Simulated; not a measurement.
# Charge state 0 of Zn_B in BP (F-43m)

One charge state (0) of a substitutional impurity in BP (F-43m), run in a cell of 64 host atoms with 1 B taken out and 1 Zn put in.

Calculated with an electronic-structure code; plane-wave PAW DFT, LDA; relaxation and single points of a defect supercell.

**1. The starting structure**

The cell holds 64 atoms: 31 B, 32 P and 1 Zn. Its edges and angles: a = 8.982 Å, b = 8.982 Å, c = 8.982 Å, α = 90.0°, β = 90.0°, γ = 90.0°. It derives from BP (space group F-43m). Nearest the centre at fractional (0.500, 0.500, 0.500): Zn57 at 0.00 Å, P31 at 1.94 Å, P53 at 1.94 Å, P8 at 1.94 Å, P46 at 1.94 Å, B50 at 3.18 Å, B28 at 3.18 Å, B12 at 3.18 Å.

The host's dielectric constants go in as inputs: 9.31 for the electrons alone, 9.42 with the ions, computed on the host (DFPT, PBEsol, on the r2SCAN cell), and a cell off the functional's own equilibrium shifts the ionic part.

The cell's shortest repeat is 9.0 Å.

Spin is on, and the cell's moment is fixed at 1 μB.

**2. Relaxing the atoms, LDA**

Each atom starts 0.05 Å or so off its site in a random direction: a symmetric start keeps its symmetry, and would miss off-centre moves and Jahn–Teller distortions. Forces are taken at the zone centre alone. The electron count is odd, so at least one spin is unpaired; this run locks the moment at 1 μB.

The input, q0_M1.relax_smeared/input.yaml:

```yaml
crystal:
  lattice:
    - [8.98158614, 0.0, 0.0]
    - [0.0, 0.0, -8.98158614]
    - [0.0, 8.98158614, 0.0]
  atoms:
    - { symbol: B, position: [0.0, 0.0, 0.0] }
    - { symbol: B, position: [0.0, 0.25, 0.25] }
    - { symbol: B, position: [0.25, 0.0, 0.25] }
    - { symbol: B, position: [0.25, 0.25, 0.0] }
    - { symbol: P, position: [0.125, 0.125, 0.375] }
    - { symbol: P, position: [0.125, 0.375, 0.125] }
    - { symbol: P, position: [0.375, 0.125, 0.125] }
    - { symbol: P, position: [0.375, 0.375, 0.375] }
    - { symbol: B, position: [0.0, 0.0, 0.5] }
    - { symbol: B, position: [0.0, 0.25, 0.75] }
    - { symbol: B, position: [0.25, 0.0, 0.75] }
    - { symbol: B, position: [0.25, 0.25, 0.5] }
    - { symbol: P, position: [0.125, 0.125, 0.875] }
    - { symbol: P, position: [0.125, 0.375, 0.625] }
    - { symbol: P, position: [0.375, 0.125, 0.625] }
    - { symbol: P, position: [0.375, 0.375, 0.875] }
    - { symbol: B, position: [0.0, 0.5, 0.0] }
    - { symbol: B, position: [0.0, 0.75, 0.25] }
    - { symbol: B, position: [0.25, 0.5, 0.25] }
    - { symbol: B, position: [0.25, 0.75, 0.0] }
    - { symbol: P, position: [0.125, 0.625, 0.375] }
    - { symbol: P, position: [0.125, 0.875, 0.125] }
    - { symbol: P, position: [0.375, 0.625, 0.125] }
    - { symbol: P, position: [0.375, 0.875, 0.375] }
    - { symbol: B, position: [0.0, 0.5, 0.5] }
    - { symbol: B, position: [0.0, 0.75, 0.75] }
    - { symbol: B, position: [0.25, 0.5, 0.75] }
    - { symbol: B, position: [0.25, 0.75, 0.5] }
    - { symbol: P, position: [0.125, 0.625, 0.875] }
    - { symbol: P, position: [0.125, 0.875, 0.625] }
    - { symbol: P, position: [0.375, 0.625, 0.625] }
    - { symbol: P, position: [0.375, 0.875, 0.875] }
    - { symbol: B, position: [0.5, 0.0, 0.0] }
    - { symbol: B, position: [0.5, 0.25, 0.25] }
    - { symbol: B, position: [0.75, 0.0, 0.25] }
    - { symbol: B, position: [0.75, 0.25, 0.0] }
    - { symbol: P, position: [0.625, 0.125, 0.375] }
    - { symbol: P, position: [0.625, 0.375, 0.125] }
    - { symbol: P, position: [0.875, 0.125, 0.125] }
    - { symbol: P, position: [0.875, 0.375, 0.375] }
    - { symbol: B, position: [0.5, 0.0, 0.5] }
    - { symbol: B, position: [0.5, 0.25, 0.75] }
    - { symbol: B, position: [0.75, 0.0, 0.75] }
    - { symbol: B, position: [0.75, 0.25, 0.5] }
    - { symbol: P, position: [0.625, 0.125, 0.875] }
    - { symbol: P, position: [0.625, 0.375, 0.625] }
    - { symbol: P, position: [0.875, 0.125, 0.625] }
    - { symbol: P, position: [0.875, 0.375, 0.875] }
    - { symbol: B, position: [0.5, 0.5, 0.0] }
    - { symbol: B, position: [0.5, 0.75, 0.25] }
    - { symbol: B, position: [0.75, 0.5, 0.25] }
    - { symbol: B, position: [0.75, 0.75, 0.0] }
    - { symbol: P, position: [0.625, 0.625, 0.375] }
    - { symbol: P, position: [0.625, 0.875, 0.125] }
    - { symbol: P, position: [0.875, 0.625, 0.125] }
    - { symbol: P, position: [0.875, 0.875, 0.375] }
    - { symbol: Zn, position: [0.5, 0.5, 0.5] }
    - { symbol: B, position: [0.5, 0.75, 0.75] }
    - { symbol: B, position: [0.75, 0.5, 0.75] }
    - { symbol: B, position: [0.75, 0.75, 0.5] }
    - { symbol: P, position: [0.625, 0.625, 0.875] }
    - { symbol: P, position: [0.625, 0.875, 0.625] }
    - { symbol: P, position: [0.875, 0.625, 0.625] }
    - { symbol: P, position: [0.875, 0.875, 0.875] }
  host:
    repeats: [2, 2, 2]
    atoms:
      - { symbol: B, position: [0.0, 0.0, 0.0] }
      - { symbol: B, position: [0.0, 0.5, 0.5] }
      # ... 6 more atoms of the perfect host
basis:
  ecutwfc: 420
  xc_grid: 2
hamiltonian:
  xc: lda
kpoints:
  mp_grid: { grid: [1, 1, 1] }
magnetization:
  spin_polarized: true
  initial_magnetization: 1
  spin_locking: { lock_magnetization: hard }
scf:
  occupations: { method: fermi_dirac, width: 0.01 }
  max_iter: 80
output:
  forces: true
  charged_corrections:
    epsilon: 9.31
    static_epsilon: 9.42
    defect_position: [0.5, 0.5, 0.5]
relax:
  f_tol: 0.01
  max_steps: 80
  random_displacement: { amplitude: 0.05, seed: 7582 }
checkpoint:
  write: "../q0_M1.relax_smeared.run"
  compress: false
  write_wavefunctions: true
  write_every: 100000
```

The run is started by

```bash
dft run input.yaml --threads 4 --pin off --max-ram 9420MiB --backend cpu --events-out ev --progress --plain --runs-dir out
```

Numbers of over 12 decimals in the logs are rounded to 6 here.

The program printed:

```text
[... repeated set-up lines and file paths are left out, and long positions are rounded to six places ...]
Engine: dft, aarch64-unknown-linux-gnu
Pseudopotentials: kind: paw
Pseudopotential: B, paw, valence charge 3, recommended cutoff 420 eV (normal), B.paw
Pseudopotential: P, paw, valence charge 5, recommended cutoff 420 eV (normal), P.paw
Pseudopotential: Zn, paw, valence charge 12, recommended cutoff 420 eV (normal), Zn.paw
Functional definition: SPW92
  exchange = slater_x
  correlation = pw_c
Crystal: 64 atoms, lattice volume = 724.535 Å³
Basis set: ecut = 420 eV, 14147 PW (Γ), exchange–correlation on 128×128×128 points (8 copies of the dense FFT grid, shifted against one another)
Bands: 197, of which v1, the nominal top of the filled ones, is band 133 counted from 1 (132 counted from 0)
Symmetry: 1 space group operations
k-points: 1
Non-local potential: B, projectors of the file, l = 0: 2, l = 1: 2, l = 2: 1
Non-local potential: P, projectors of the file, l = 0: 2, l = 1: 2, l = 2: 2
Non-local potential: Zn, projectors of the file, l = 0: 2, l = 1: 2, l = 2: 3, l = 3: 1
PAW form: soft (Blöchl's): semilocal exchange-correlation on the pseudo side does not see the compensation charge
PAW frozen core: B, regenerated for the run's functional, and the local potential with it (the file was generated under x = pbe(κ = 0.804, μ = 0.219515), c = pbe(β = 0.066725))
PAW frozen core: P, regenerated for the run's functional, and the local potential with it (the file was generated under x = pbe(κ = 0.804, μ = 0.219515), c = pbe(β = 0.066725))
PAW frozen core: Zn, regenerated for the run's functional, and the local potential with it (the file was generated under x = pbe(κ = 0.804, μ = 0.219515), c = pbe(β = 0.066725))
PAW one-centre angular grid: B, 110 points (default); XC on 64 Gauss nodes
PAW one-centre angular grid: P, 110 points (default); XC on 64 Gauss nodes
PAW one-centre angular grid: Zn, 590 points (default); XC on 64 Gauss nodes
Initial density: superposition of atomic densities (chi_scale 0.1, normalization cell, long waves kept (reshape's long-wave potential 0.17 eV rms))
Starting moments: Σ|m| = 1 μB on 64 of 64 sites
Initial wavefunctions: pseudopotential atomic-orbital guess
Functional: x = slater, c = lda
SCF iter   1: F=—  HF=-31163.353210 eV  |F-HF|=—  |Δ(HF+E_count)|=         —  Δρ=4.91e-2 (↑4.91e-2 ↓4.81e-2)  dr2=7.61e1  dr2_m=7.40e-3  M=1.000 μB ∫|m|=1.002 μB  β_m=0.30  ethr=3.10e-3  ⟨swp⟩=7.0  Hψ=1994  notcnv=0  defer=44
preconditioner: auto → Resta (q_TF=auto, 2.307 Å⁻¹)  ε∞=5.0  [insulator: Δε(μ)=0.047 eV  Ē_g=11.201 eV  σ=0.010 eV  W_gap=0.83  n_scr=146 (ndim 8)  ℏωp=22.5 eV  f_vac=0.000  D(μ)=15.69/eV (n_scr^D=92)  ε∞_Penn≈5.0]
spin=Collinear: Resta preconditioning applied to the charge; magnetization (m = ρ↑ − ρ↓) channel mixes plain (no charge-response kernel on spin).
SCF iter   2: F=—  HF=-31147.517320 eV  |F-HF|=—  |Δ(HF+E_count)|=    1.58e1  Δρ=3.25e-2 (↑3.25e-2 ↓3.18e-2)  dr2=3.20e1  dr2_m=3.82e-3  M=1.000 μB ∫|m|=1.008 μB  β_m=0.56  ethr=3.10e-3  ⟨swp⟩=2.0  Hψ=726  notcnv=0  defer=106
SCF iter   3: F=—  HF=-31135.865495 eV  |F-HF|=—  |Δ(HF+E_count)|=    1.17e1  Δρ=6.00e-3 (↑6.00e-3 ↓5.96e-3)  dr2=1.03e0  dr2_m=4.04e-4  M=1.000 μB ∫|m|=1.025 μB  β_m=0.69  ethr=3.10e-3  ⟨swp⟩=3.0  Hψ=592  notcnv=0  defer=106
SCF iter   4: F=—  HF=-31135.691586 eV  |F-HF|=—  |Δ(HF+E_count)|=   1.74e-1  Δρ=4.46e-3 (↑4.27e-3 ↓4.46e-3)  dr2=3.76e-1  dr2_m=1.67e-4  M=1.000 μB ∫|m|=1.031 μB  β_m=0.53  ethr=3.87e-4  ⟨swp⟩=2.0  Hψ=693  notcnv=0  defer=116
SCF iter   5: F=—  HF=-31135.539845 eV  |F-HF|=—  |Δ(HF+E_count)|=   1.52e-1  Δρ=9.21e-4 (↑9.21e-4 ↓9.18e-4)  dr2=1.55e-2  dr2_m=3.51e-6  M=1.000 μB ∫|m|=1.031 μB  β_m=0.71  ethr=1.42e-4  ⟨swp⟩=3.0  Hψ=515  notcnv=0  defer=116
SCF iter   6: F=—  HF=-31135.540978 eV  |F-HF|=—  |Δ(HF+E_count)|=   1.13e-3  Δρ=2.55e-4 (↑2.55e-4 ↓2.54e-4)  dr2=1.16e-3  dr2_m=1.09e-6  M=1.000 μB ∫|m|=1.031 μB  β_m=0.79  ethr=5.84e-6  ⟨swp⟩=2.0  Hψ=484  notcnv=0  defer=116
SCF iter   7: F=—  HF=-31135.542006 eV  |F-HF|=—  |Δ(HF+E_count)|=   1.03e-3  Δρ=7.71e-5 (↑7.71e-5 ↓7.71e-5)  dr2=1.12e-4  dr2_m=4.65e-8  M=1.000 μB ∫|m|=1.031 μB  β_m=0.85  ethr=4.36e-7  ⟨swp⟩=2.0  Hψ=587  notcnv=0  defer=116
SCF iter   8: F=—  HF=-31135.541997 eV  |F-HF|=—  |Δ(HF+E_count)|=   9.74e-6  Δρ=1.09e-5 (↑1.04e-5 ↓1.09e-5)  dr2=4.67e-6  dr2_m=1.26e-8  M=1.000 μB ∫|m|=1.031 μB  β_m=0.84  ethr=4.22e-8  ⟨swp⟩=2.0  Hψ=498  notcnv=0  defer=116
SCF iter   9: F=-31135.541996 eV  HF=-31135.541996 eV  |F-HF|=8.57e-8  |Δ(HF+E_count)|=   3.69e-7  Δρ=3.83e-6 (↑3.38e-6 ↓3.83e-6)  dr2=2.63e-7  dr2_m=2.80e-9  M=1.000 μB ∫|m|=1.031 μB  ethr=9.43e-10  ⟨swp⟩=4.0  Hψ=1123  notcnv=0
SCF 1 converged in 9 iterations: F = -31135.541996 eV  dr2 = 2.63e-7
  greatest PAW one-centre occupation: 0.977 electrons in one spin orbital (limit 2), on the Zn atom at site 56 (counted from 0), in its partial waves of l = 2
relax step   1: F+E_penalty+E_count = -31135.54199610 eV  Δ(F+E_penalty+E_count) = +0.000e0 eV  max|allowed force component| = 4.048e0 eV/Å  Δτ_max = 0.0000 Å  (9 SCF iters, dr2 threshold 2.50e-6 eV, accepted)
[... the SCF cycles and remarks between the steps are left out from here to the last step ...]
relax step   2: F+E_penalty+E_count = -31138.62724480 eV  Δ(F+E_penalty+E_count) = -3.085e0 eV  max|allowed force component| = 8.363e-1 eV/Å  Δτ_max = 0.1980 Å  (7 SCF iters, dr2 threshold 1.00e-4 eV, accepted)
relax step   3: F+E_penalty+E_count = -31138.93910354 eV  Δ(F+E_penalty+E_count) = -3.119e-1 eV  max|allowed force component| = 9.502e-1 eV/Å  Δτ_max = 0.1245 Å  (6 SCF iters, dr2 threshold 4.37e-5 eV, accepted)
relax step   4: F+E_penalty+E_count = -31139.05624074 eV  Δ(F+E_penalty+E_count) = -1.171e-1 eV  max|allowed force component| = 2.565e-1 eV/Å  Δτ_max = 0.0825 Å  (6 SCF iters, dr2 threshold 5.64e-5 eV, accepted)
relax step   5: F+E_penalty+E_count = -31139.06316000 eV  Δ(F+E_penalty+E_count) = -6.919e-3 eV  max|allowed force component| = 6.778e-2 eV/Å  Δτ_max = 0.0204 Å  (5 SCF iters, dr2 threshold 4.79e-6 eV, accepted)
relax step   6: F+E_penalty+E_count = -31139.03124435 eV  Δ(F+E_penalty+E_count) = +3.192e-2 eV  max|allowed force component| = 2.902e-1 eV/Å  Δτ_max = 0.0284 Å  (7 SCF iters, dr2 threshold 3.21e-7 eV, rejected (line search))
relax step   7: F+E_penalty+E_count = -31139.06584501 eV  Δ(F+E_penalty+E_count) = -2.685e-3 eV  max|allowed force component| = 3.377e-2 eV/Å  Δτ_max = 0.0103 Å  (7 SCF iters, accepted)
relax step   8: F+E_penalty+E_count = -31139.06631012 eV  Δ(F+E_penalty+E_count) = -4.651e-4 eV  max|allowed force component| = 1.717e-2 eV/Å  Δτ_max = 0.0060 Å  (6 SCF iters, accepted)
relax step   9: F+E_penalty+E_count = -31139.06648673 eV  Δ(F+E_penalty+E_count) = -1.766e-4 eV  max|allowed force component| = 4.908e-3 eV/Å  Δτ_max = 0.0024 Å  (5 SCF iters, accepted)
SCF iter   1: F=—  HF=-31139.065801 eV  |F-HF|=—  |Δ(HF+E_count)|=         —  Δρ=2.50e-5 (↑1.91e-5 ↓2.50e-5)  dr2=1.34e-5  dr2_m=3.59e-7  M=1.000 μB ∫|m|=1.050 μB  β_m=0.30  ethr=6.74e-8  ⟨swp⟩=4.0  Hψ=918  notcnv=0  defer=116
SCF iter   2: F=—  HF=-31139.066499 eV  |F-HF|=—  |Δ(HF+E_count)|=   6.98e-4  Δρ=1.66e-5 (↑1.32e-5 ↓1.66e-5)  dr2=5.16e-6  dr2_m=1.46e-7  M=1.000 μB ∫|m|=1.050 μB  β_m=0.56  ethr=5.07e-9  ⟨swp⟩=2.0  Hψ=461  notcnv=0  defer=116
SCF iter   3: F=—  HF=-31139.066498 eV  |F-HF|=—  |Δ(HF+E_count)|=   1.26e-6  Δρ=3.22e-6 (↑3.05e-6 ↓3.22e-6)  dr2=1.75e-7  dr2_m=2.30e-9  M=1.000 μB ∫|m|=1.050 μB  β_m=0.59  ethr=1.95e-9  ⟨swp⟩=2.0  Hψ=455  notcnv=0  defer=116
iter 4 did not close the SCF: its close was put off for a magnetic moment that had not settled (scf_convergence_deferred on its scf_iter line)
SCF iter   4: F=-31139.066498 eV  HF=-31139.066498 eV  |F-HF|=9.73e-8  |Δ(HF+E_count)|=   2.53e-8  Δρ=1.93e-6 (↑1.83e-6 ↓1.93e-6)  dr2=6.43e-8  dr2_m=3.03e-10  M=1.000 μB ∫|m|=1.050 μB  β_m=0.50  ethr=3.77e-11  ⟨swp⟩=4.0  Hψ=1125  notcnv=0
SCF iter   5: F=-31139.066498 eV  HF=-31139.066498 eV  |F-HF|=5.93e-10  |Δ(HF+E_count)|=   2.53e-8  Δρ=3.45e-7 (↑3.45e-7 ↓3.35e-7)  dr2=2.49e-9  dr2_m=2.30e-11  M=1.000 μB ∫|m|=1.050 μB  ethr=2.42e-11  ⟨swp⟩=2.0  Hψ=1103  notcnv=0
SCF 10 converged in 5 iterations: F = -31139.066498 eV  dr2 = 2.49e-9
relax step  10: F+E_penalty+E_count = -31139.06649783 eV  Δ(F+E_penalty+E_count) = -1.111e-5 eV  max|allowed force component| = 2.133e-3 eV/Å  Δτ_max = 0.0007 Å  (5 SCF iters, accepted)
NSCF: frozen V_eff on 1 k-points
the band table was solved once a step of the walk had ended and its energy, with any forces and stress, was formed, with the checks that follow a solve (2142 applications of the Hamiltonian). They found nothing against the state; [...]
SCF converged after 5 iterations
Magnetization: 1.0000 μB (133.0000 up, 132.0000 down)
Absolute magnetization: 1.0515 μB (∫|ρ↑−ρ↓|, with the PAW one-centre terms)
Spin contamination: 0.0003 ħ² per cell (⟨S²⟩ above its minimum at these occupations)
Per-site moments (μB) at R_I (Å): [(0.00817676, 0.802099), (0.00644831, 0.800110), (0.00744636, 0.799930), [... 61 left out ...]
Free energy (F): -31139.066498 eV
Harris-Foulkes:  -31139.066498 eV  (|F-HF|=5.93e-10)
Internal energy: -31139.066305 eV  (E = F + TS)
E sigma→0 (E₀):  -31139.066401 eV
Entropy (-TS):   -0.000193 eV (-0.003 meV/atom)
Fermi energy:    10.024857 (↑ 10.429894, ↓ 10.001204) eV
--- Per-component energies (eV) ---
  E_band       = 815.954816
  E_kinetic    = 4083.282333
  E_local      = -4318.711918  (includes V_loc(G=0)·N_el)
  E_nonlocal   = 2105.629130
  E_hartree    = 1483.367375
  E_xc         = -3153.775649
  E_vxc        = -3270.100686  (∫ρ·V_xc dr)
  E_paw        = -21285.819712  (= ΣΔE_a)
  E_vpaw       = -750.878735  (= ΣTr[D̂ρ^β])
  E_aug_tail   = -0.000398  (compensation charges beyond the density's cutoff)
  E_ewald      = -10059.770717
  E_core_change = 6.733252  (= ΣΔE_core)
  E_smearing   = -0.000193  (= −TS)
  E_closure    = 0.000000  (closes the sum)
  Σ components = -31139.066498   (vs F -31139.066498, Δ=0.00e0)
--- Forces (eV/Å), atoms counted from 1 ---
  atom   1  B     -0.00020750    -0.00018758     0.00029071
  atom   2  B     -0.00006704    -0.00013913     0.00040220
  [... 5 atoms left out ...]
  atom   8  P      0.00103483     0.00053979    -0.00213308
  [... 3 atoms left out ...]
  atom  12  B     -0.00022546     0.00037017     0.00058047
  [... 6 atoms left out ...]
  atom  19  B     -0.00050495    -0.00048904     0.00082638
  [... 7 atoms left out ...]
  atom  27  B     -0.00051436    -0.00008545     0.00043305
  [... 3 atoms left out ...]
  atom  31  P      0.00044458     0.00069680    -0.00020115
  [... 10 atoms left out ...]
  atom  42  B     -0.00016878    -0.00043470     0.00021293
  [... 1 atom left out ...]
  atom  44  B     -0.00067556    -0.00057705    -0.00006753
  [... 1 atom left out ...]
  atom  46  P      0.00110727     0.00074396    -0.00038229
  [... 6 atoms left out ...]
  atom  53  P      0.00082152    -0.00007355     0.00015399
  [... 3 atoms left out ...]
  atom  57  Zn    -0.00182841    -0.00083250    -0.00037859
  [... 7 atoms left out ...]
  max |Σ_I F_I| component: 1.86e-5 eV/Å
--- Band table (eV) ---
  k-point 0 ↑: bands = ["-6.0741", "-4.6137", "-4.6137", "-4.6036", [... 189 left out ...] "16.2314", "16.2637", "16.2640", "16.3241"]
  k-point 0 ↓: bands = ["-6.0569", "-4.5971", "-4.5970", "-4.5771", [... 189 left out ...] "16.2498", "16.2793", "16.2796", "16.3411"]
--- Relaxed structure (10 steps of the walk, 9 accepted, 0 SCFs on fresh bases) ---
  F+E_penalty+E_count = -31139.06649783 eV   max|allowed force component| = 2.133e-3 eV/Å
  atoms:
    - { symbol: B, position: [0.000465, 0.000232, -0.000498] }
    - { symbol: B, position: [9.105663345541294e-5, 0.250101, 0.249571] }
    [... 5 atoms left out ...]
    - { symbol: P, position: [0.362737, 0.359820, 0.361774] }
    [... 3 atoms left out ...]
    - { symbol: B, position: [0.245821, 0.245941, 0.498086] }
    [... 6 atoms left out ...]
    - { symbol: B, position: [0.246694, 0.499698, 0.245733] }
    [... 7 atoms left out ...]
    - { symbol: B, position: [0.245830, 0.501656, 0.753785] }
    [... 3 atoms left out ...]
    - { symbol: P, position: [0.362750, 0.637944, 0.639865] }
    [... 10 atoms left out ...]
    - { symbol: B, position: [0.500551, 0.247520, 0.752213] }
    [... 1 atom left out ...]
    - { symbol: B, position: [0.753175, 0.247518, 0.499592] }
    [... 1 atom left out ...]
    - { symbol: P, position: [0.639752, 0.360921, 0.638794] }
    [... 6 atoms left out ...]
    - { symbol: P, position: [0.640843, 0.637962, 0.361773] }
    [... 3 atoms left out ...]
    - { symbol: Zn, position: [0.498930, 0.501771, 0.497937] }
    [... 7 atoms left out ...]
```

Run time: 45 s. Hardware: 4 threads of Arm Neoverse V2, shared host; peak memory 1.2 GiB.

The steps of the relaxation:

```tsv
step	energy less that of the first step (eV)	largest force component (eV/Å)
1	0.0000	4.0482
2	-3.0852	0.8363
3	-3.3971	0.9502
4	-3.5142	0.2565
5	-3.5212	0.0678
6	-3.4892	0.2902
7	-3.5238	0.0338
8	-3.5243	0.0172
9	-3.5245	0.0049
10	-3.5245	0.0021
```

Relaxation step 6 was tried and not accepted.

The atoms that moved most (Å, from the sites as typed, ahead of the random displacement, the mean shift of all atoms taken out):

```tsv
atom	dx	dy	dz	length
P46	0.127	0.127	0.127	0.221
P8	-0.115	-0.115	0.137	0.213
P53	0.137	-0.115	-0.115	0.213
P31	-0.115	0.137	-0.115	0.213
B34	-0.014	-0.043	0.037	0.059
B60	0.037	-0.014	-0.043	0.059
B51	0.037	-0.043	-0.014	0.059
B58	-0.014	0.037	-0.043	0.059
```

The largest force component ends at 0.0021 eV/Å, within the tolerance of 0.01 eV/Å. The energy fell by 3.52 eV, counted from the randomly displaced start.

Neighbours of Zn57 at the end:

```tsv
atom	distance (Å)
P53	2.149
P31	2.149
P8	2.149
P46	2.191
B19	3.204
B50	3.204
B28	3.204
B44	3.229
B59	3.230
B42	3.230
B51	3.232
B34	3.232
B60	3.232
B12	3.232
B27	3.232
B58	3.232
```

(Continued in part 2 of 2.)

[Logs are printed without paths, hosts, clocks, repeated set-up lines and the standing remarks that a program may print on its own settings, such as how far it seeks lower states.]

[Hosts, paths, dates, database ids (printed as entryN), source tags and the programs' standing remarks are cut or masked in the printed files.]

[A defect's name tells the site on which it was built; relaxed atoms can leave that site.]

[For some hosts the program warned that the k-mesh of the response run may be too coarse for force constants and the static dielectric constant; such warnings are not shown here.]
